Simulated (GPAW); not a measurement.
# Dielectric function and optical constants of ZnS

Wanted: where ZnS starts to absorb, how strongly, and its refractive index. The cell comes from an older database entry, whose edges can differ from later determinations, mostly by under a per cent.

Calculated with GPAW 26.7.0; DFT, LDA, plane-wave PAW (GPAW data sets), scalar-relativistic, RPA, optical limit.

The database entry behind the starting cell differs from later determinations by our own check (about 0.1 % short), so it need not match the best structure at ambient conditions.

## Step 1: Set-up

Symmetry: F-43m, No. 216, cubic system. Conventional cell: a = 5.404 Å, b = 5.404 Å, c = 5.404 Å, α = 90.00°, β = 90.00°, γ = 90.00°. Nearest to Zn lie 4 S at 2.34 Å. Nearest to S lie 4 Zn at 2.34 Å. Farther neighbours and most contacts between anions are not listed.

Structure file:

```
Zn S
1.0
     0.00000    2.70200    2.70200
     2.70200    0.00000    2.70200
     2.70200    2.70200    0.00000
Zn S
1 1
Direct
  0.75000 0.75000 0.75000
  0.00000 0.00000 0.00000
```

## Step 2: Dielectric function, RPA

Transitions between filled and empty bands, summed over the zone, give the optical response, so mesh, band count and broadening shape it.

The induced potential is part of this response.

df.py

```python
from gpaw.response.df import DielectricFunction

df = DielectricFunction('full.gpw', frequencies={'type': 'nonlinear', 'domega0': 0.03, 'omega2': 8},
                        ecut=50,
                        eta=0.15,
                        nbands=30,
                        txt='df.txt')
for direction in ['x', 'z']:
    df.get_dielectric_function(xc='RPA', direction=direction, filename=f'df_{direction}.csv')
```

Run with:

```bash
$ OMP_NUM_THREADS=1 python df.py
```

Numbers of over 12 decimals in the logs are rounded to 6 here.

The program printed:

```text
Using integrator: PointIntegrator
NonLinearFrequencyDescriptor(from 0.000 to 47.611 eV, 459 points)
Nonperiodic BCs:  [False False False]
Using integrator: PointIntegrator
NonLinearFrequencyDescriptor(from 0.000 to 47.611 eV, 459 points)
Nonperiodic BCs:  [False False False]

Calculating chi0 body with:
    Ground state adapter containing:
    Number of spins: 1
    Number of kpoints: 1331
    Number of irreducible kpoints: 56
    Number of completely occupied states: 9
    Number of partially occupied states: 9

    Linear response parametrization:
    q_c: [0.0, 0.0, 0.0]
    Number of frequency points: 459
    Planewave cutoff: 50.0
    Number of bands: 30
    Number of planewaves: 27
    Broadening (eta): 0.15

Integrating chi0 body.

Symmetries of q_c:
    Direct symmetries (Uq -> q): 24
    Indirect symmetries (TUq -> q): 24
In total 48 allowed symmetries.

56 groups of equivalent kpoints. 95.792637% reduction.

Integral kind: spectral function

Calculating chi0 optical extensions with:
    Ground state adapter containing:
    Number of spins: 1
    Number of kpoints: 1331
    Number of irreducible kpoints: 56
    Number of completely occupied states: 9
    Number of partially occupied states: 9

    Linear response parametrization:
    Number of frequency points: 459
    Planewave cutoff: 50.0
    Number of bands: 30
    Number of planewaves: 27
    Broadening (eta): 0.15
Integrating chi0 head and wings.

Symmetries of q_c:
    Direct symmetries (Uq -> q): 24
    Indirect symmetries (TUq -> q): 24
In total 48 allowed symmetries.

56 groups of equivalent kpoints. 95.792637% reduction.

Integral kind: spectral function wings
```

Wall time 4.6 s (1 thread of Arm Neoverse V2, shared host); peak memory 0.23 GiB.

Read-outs, printed or worked out from the files:

| Quantity | Value |
| --- | --- |
| electronic dielectric constant ε∞, mean over x, y and z (by symmetry where fewer were run) | 6.027 |
| main peak of Im epsilon, first axis | 5.778 eV |

Some rows of df_x.csv (energy; Re and Im without local fields; Re and Im with them):

```text
0.000000, 6.678086, 0.000000, 6.027501, -0.000000
0.429336, 6.721151, 0.030848, 6.067469, 0.028682
0.878195, 6.868467, 0.071127, 6.204914, 0.066720
1.347938, 7.186835, 0.151084, 6.506183, 0.145055
1.840057, 7.600503, 0.727280, 6.887482, 0.737644
2.356191, 8.487056, 1.052967, 7.726732, 1.056199
2.898142, 8.429987, 1.539854, 7.541342, 1.544798
3.467895, 9.355567, 2.539608, 8.275900, 2.492530
4.067647, 8.601137, 4.149578, 7.293174, 3.952941
4.699832, 6.807530, 5.806668, 5.304682, 5.524307
5.367152, 9.300862, 9.477658, 6.974287, 7.714888
6.072622, 2.958604, 12.090258, 2.634216, 9.423051
6.819608, -0.233197, 6.444449, -0.682174, 4.872836
7.611886, -1.244066, 7.886550, 0.345473, 5.635872
8.453705, -2.803792, 4.924238, -1.267548, 4.473522
9.349861, -2.435175, 3.108915, -1.489705, 3.263805
10.305790, -1.366551, 2.620213, -0.664108, 2.282876
11.327680, -1.323476, 1.639398, -0.814273, 1.713948
12.422601, -1.200304, 1.202036, -0.769148, 1.460809
13.598673, -0.659616, 0.915068, -0.426659, 0.950627
```

Values under the direct gap are tails of Lorentzian lines. Im ε, E ∥ x or z against photon energy; read off at these points:

| photon energy (eV) | Im ε, E ∥ x or z |
| --- | --- |
| 0.000 | 0 |
| 0.250 | 0.0163 |
| 0.500 | 0.0338 |
| 0.750 | 0.0542 |
| 1.000 | 0.0807 |
| 1.250 | 0.121 |
| 1.500 | 0.206 |
| 1.750 | 0.539 |
| 2.000 | 0.584 |
| 2.250 | 0.680 |
| 2.500 | 1.85 |
| 2.750 | 1.28 |
| 3.000 | 1.66 |
| 3.250 | 1.98 |
| 3.500 | 2.51 |
| 3.750 | 4.55 |
| 3.850 | 5.25 |
| 4.000 | 4.38 |
| 4.250 | 4.96 |
| 4.500 | 7.00 |
| 4.750 | 5.24 |
| 5.000 | 5.13 |
| 5.250 | 6.80 |
| 5.500 | 8.37 |
| 5.750 | 10.4 |
| 6.000 | 9.32 |
| 6.250 | 10.2 |
| 6.282 | 10.2 |
| 6.500 | 7.69 |
| 6.750 | 5.23 |
| 7.000 | 4.53 |
| 7.250 | 5.25 |
| 7.500 | 5.84 |
| 7.750 | 6.02 |
| 7.847 | 6.37 |
| 8.000 | 5.63 |
| 8.250 | 4.98 |
| 8.500 | 4.46 |
| 8.750 | 4.11 |
| 9.000 | 3.33 |
| 9.250 | 3.35 |
| 9.500 | 2.84 |
| 9.750 | 2.39 |
| 10.000 | 2.31 |
| 10.250 | 2.23 |
| 10.500 | 2.45 |
| 10.750 | 2.24 |
| 11.000 | 2.04 |
| 11.250 | 1.70 |
| 11.500 | 1.66 |
| 11.750 | 1.51 |
| 12.000 | 1.64 |
| 12.250 | 1.65 |
| 12.500 | 1.37 |
| 12.750 | 1.37 |
| 13.000 | 1.24 |
| 13.250 | 1.20 |
| 13.500 | 0.953 |
| 13.750 | 1.03 |

Table of Re ε, E ∥ x or z by photon energy:

```
photon energy (eV)  Re ε, E ∥ x or z
               0.0              6.03
               0.5              6.08
               1.0              6.26
               1.5              6.67
               2.0              6.79
               2.5              7.38
               3.0              7.72
               3.5              8.39
               4.0              6.96
               4.5              6.59
               5.0              6.31
               5.5              6.34
               6.0              2.72
               6.5             -1.98
               7.0             0.301
               7.5             0.366
               8.0             -1.29
               8.5             -1.20
               9.0             -1.38
               9.5             -1.54
              10.0            -0.957
              10.5            -0.762
              11.0             -1.03
              11.5            -0.811
              12.0            -0.506
              12.5            -0.729
              13.0            -0.600
              13.5            -0.520
```

The reflectivity at normal incidence, E ∥ x or z has structure finer than the step of the table below, so its rows give means over 0.5 eV, whole bins alone (the curve runs from 0 to 14.0 eV). Peaks (eV: height): 4.42: 30.4, 6.44: 44.6, 8.77: 41.9, 9.48: 39.4, 11.10: 36.1, 12.42: 33.2, 13.34: 34.8.

Reflectivity at normal incidence, E ∥ x or z against photon energy; means over each step:

```
photon energy (eV)  reflectivity at normal incidence, E ∥ x or z (%)
               0.5                                              17.9
               1.0                                              18.4
               1.5                                              19.6
               2.0                                              20.4
               2.5                                              21.8
               3.0                                              22.7
               3.5                                              25.6
               4.0                                              26.7
               4.5                                              28.8
               5.0                                              26.8
               5.5                                              33.2
               6.0                                              37.6
               6.5                                              41.9
               7.0                                              29.4
               7.5                                              31.0
               8.0                                              36.7
               8.5                                              37.8
               9.0                                              38.1
               9.5                                              38.4
              10.0                                              33.3
              10.5                                              31.1
              11.0                                              34.8
              11.5                                              32.4
              12.0                                              28.4
              12.5                                              31.7
              13.0                                              31.2
              13.5                                              31.5
```

Values under the direct gap are tails of Lorentzian lines. Table of loss function −Im 1/ε at q → 0, E ∥ x or z by energy loss; read off at these points:

| energy loss (eV) | loss function −Im 1/ε at q → 0, E ∥ x or z |
| --- | --- |
| 0.00 | 0 |
| 0.50 | 9.1e-4 |
| 1.00 | 0.00206 |
| 1.50 | 0.00464 |
| 2.00 | 0.0126 |
| 2.50 | 0.0320 |
| 3.00 | 0.0266 |
| 3.50 | 0.0328 |
| 4.00 | 0.0647 |
| 4.50 | 0.0758 |
| 5.00 | 0.0777 |
| 5.50 | 0.0759 |
| 6.00 | 0.0989 |
| 6.50 | 0.122 |
| 7.00 | 0.220 |
| 7.50 | 0.171 |
| 8.00 | 0.169 |
| 8.50 | 0.209 |
| 9.00 | 0.256 |
| 9.50 | 0.272 |
| 10.00 | 0.370 |
| 10.50 | 0.372 |
| 11.00 | 0.390 |
| 11.50 | 0.487 |
| 12.00 | 0.556 |
| 12.50 | 0.569 |
| 13.00 | 0.654 |
| 13.50 | 0.809 |
| 13.69 | 0.891 |

Values under the direct gap are tails of Lorentzian lines. Table of Im ε, E ∥ x or z by photon energy; read off at these points:

```
photon energy (eV)  without local fields  with local fields
             0.000                     0                  0
             0.250                0.0176             0.0163
             0.500                0.0364             0.0338
             0.750                0.0580             0.0542
             1.000                0.0856             0.0807
             1.250                 0.127              0.121
             1.500                 0.212              0.206
             1.750                 0.535              0.539
             2.000                 0.582              0.584
             2.250                 0.684              0.680
             2.500                  1.83               1.85
             2.750                  1.28               1.28
             3.000                  1.66               1.66
             3.250                  2.00               1.98
             3.500                  2.57               2.51
             3.750                  4.71               4.55
             3.850                  5.42               5.25
             4.000                  4.55               4.38
             4.250                  5.32               4.96
             4.500                  7.39               7.00
             4.750                  5.55               5.24
             5.000                  5.66               5.13
             5.250                  8.14               6.80
             5.500                  10.6               8.37
             5.750                  13.4               10.4
             6.000                  11.9               9.32
             6.250                  12.7               10.2
             6.500                  9.05               7.69
             6.750                  6.65               5.23
             7.000                  6.63               4.53
             7.250                  8.49               5.25
             7.323                  8.99               5.70
             7.500                  8.27               5.84
             7.750                  8.12               6.02
             8.000                  6.33               5.63
             8.250                  5.69               4.98
             8.500                  4.93               4.46
             8.750                  3.96               4.11
             9.000                  3.46               3.33
             9.250                  3.37               3.35
             9.500                  2.75               2.84
             9.750                  2.47               2.39
            10.000                  2.50               2.31
            10.250                  2.53               2.23
            10.500                  2.60               2.45
            10.750                  2.16               2.24
            11.000                  1.87               2.04
            11.250                  1.62               1.70
            11.500                  1.57               1.66
            11.750                  1.53               1.51
            12.000                  1.64               1.64
            12.250                  1.42               1.65
            12.500                  1.14               1.37
            12.750                  1.15               1.37
            13.000                  1.04               1.24
            13.250                 0.971               1.20
            13.500                 0.876              0.953
            13.750                 0.988               1.03
```

From ε follow the optical constants at some laser and lamp lines:

```csv
wavelength (nm),n,k,R (%),1/α
1550,2.48,0.012,18.2,10 µm
1064,2.52,0.021,18.7,4.1 µm
633,2.60,0.124,19.9,405 nm
532,2.77,0.169,22.2,250 nm
450,2.71,0.237,21.6,151 nm
365,2.90,0.422,24.6,69 nm
248,2.69,0.956,25.9,21 nm
```

Below the direct gap, k and the depth come from the tails of the Lorentzian lines, not from transitions.

Rows near the edge hang on the gap, which this functional as a rule makes too small, and phonon-assisted absorption is left out.

## Step 3: Outcome

| Quantity | Value |
| --- | --- |
| electronic dielectric constant ε∞, mean over x, y and z (by symmetry where fewer were run) (RPA) | 6.03 |
| main peak of Im epsilon, first axis | 5.78 eV |

What this shows: At this level (LDA, RPA) ZnS has ε∞ = 6.03 and n = 2.48 at 1550 nm, and Im ε peaks at 5.8 eV. Local fields change the static value along x from 6.68 to 6.03 (-10 %). Distinct maxima of Im ε, read by a parabola through the highest points, lie at 4.50 eV (7.0), 5.78 eV (11), 6.26 eV (10) and 7.86 eV (6.4). Excitons and phonon-assisted transitions are missing; LDA gaps are as a rule too small, which pulls the onset down and ε∞ up. The sum runs over mesh points, so small or evenly spaced maxima can still be ripples of the mesh. In this version of GPAW the matrix elements of the optical limit are incomplete, which can lower ε − 1 by up to a tenth where first-row anions or d states rule, and shift it by more in d metals.

[Machine, clock and banner lines and Python warnings are left out of the logs.]

[Logs are printed without paths, hosts, clocks, repeated set-up lines and the standing remarks that a program may print on its own settings, such as how far it seeks lower states.]

[Hosts, paths, dates, database ids (printed as entryN), source tags and the programs' standing remarks are cut or masked in the printed files.]
